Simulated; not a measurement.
Computed results, one entry a study.

```xyz
1
Lattice="-1.577 1.577 1.577 1.577 -1.577 1.577 1.577 1.577 -1.577" Properties=species:S:1:pos:R:3 pbc="T T T" subject="Lattice dynamics of W (Im-3m, 1 atom in the cell)" method="DFT PBEsol, scalar-relativistic, plane waves, PAW" program="unnamed code" settings_of_one_run="cutoff 420 eV, 20×20×20 k-mesh, 4×4×4 q-mesh, Methfessel-Paxton occupations, smearing width 0.2 eV" cost="4 runs, 2.7 min in all on 4 threads of Arm Neoverse V1, shared host (the runs of this entry)" notes="The program’s warnings: eigensolver not converged. With no gap, or one that is small against the smearing, the frequencies hang on the k mesh and the smearing, most of all near Kohn anomalies. Spin-orbit coupling is left out, which can matter for the heavy elements here. A phonon run warned that its eigensolver left some bands unconverged in a pass. These are harmonic frequencies at zero temperature: anharmonic shifts, linewidths and thermal expansion are left out." space_group_after_relaxation_within_0p01_a="Im-3m" volume_per_atom="15.7 Å³" electronic_character="no gap on this mesh" lowest_mode_on_the_q_mesh_acoustic_modes_at_gamma_apart="101 cm⁻¹" highest_frequency_on_the_path_or_at_a_solved_wavevector="225 cm⁻¹" zero_point_energy_per_atom="30.2 meV" heat_capacity_at_300_k="23.7 J/(mol atoms K)" vibrational_entropy_at_300_k="32.6 J/(mol atoms K)" debye_temperature_second_moment="309 K" imaginary_modes_on_the_4x4x4_q_mesh="none"
W     0.000    0.000    0.000
```

[Logs are printed without paths, hosts, clocks, repeated set-up lines and the standing remarks that a program may print on its own settings, such as how far it seeks lower states.]

[Hosts, paths, dates, database ids (printed as entryN), source tags and the programs' standing remarks are cut or masked in the printed files.]
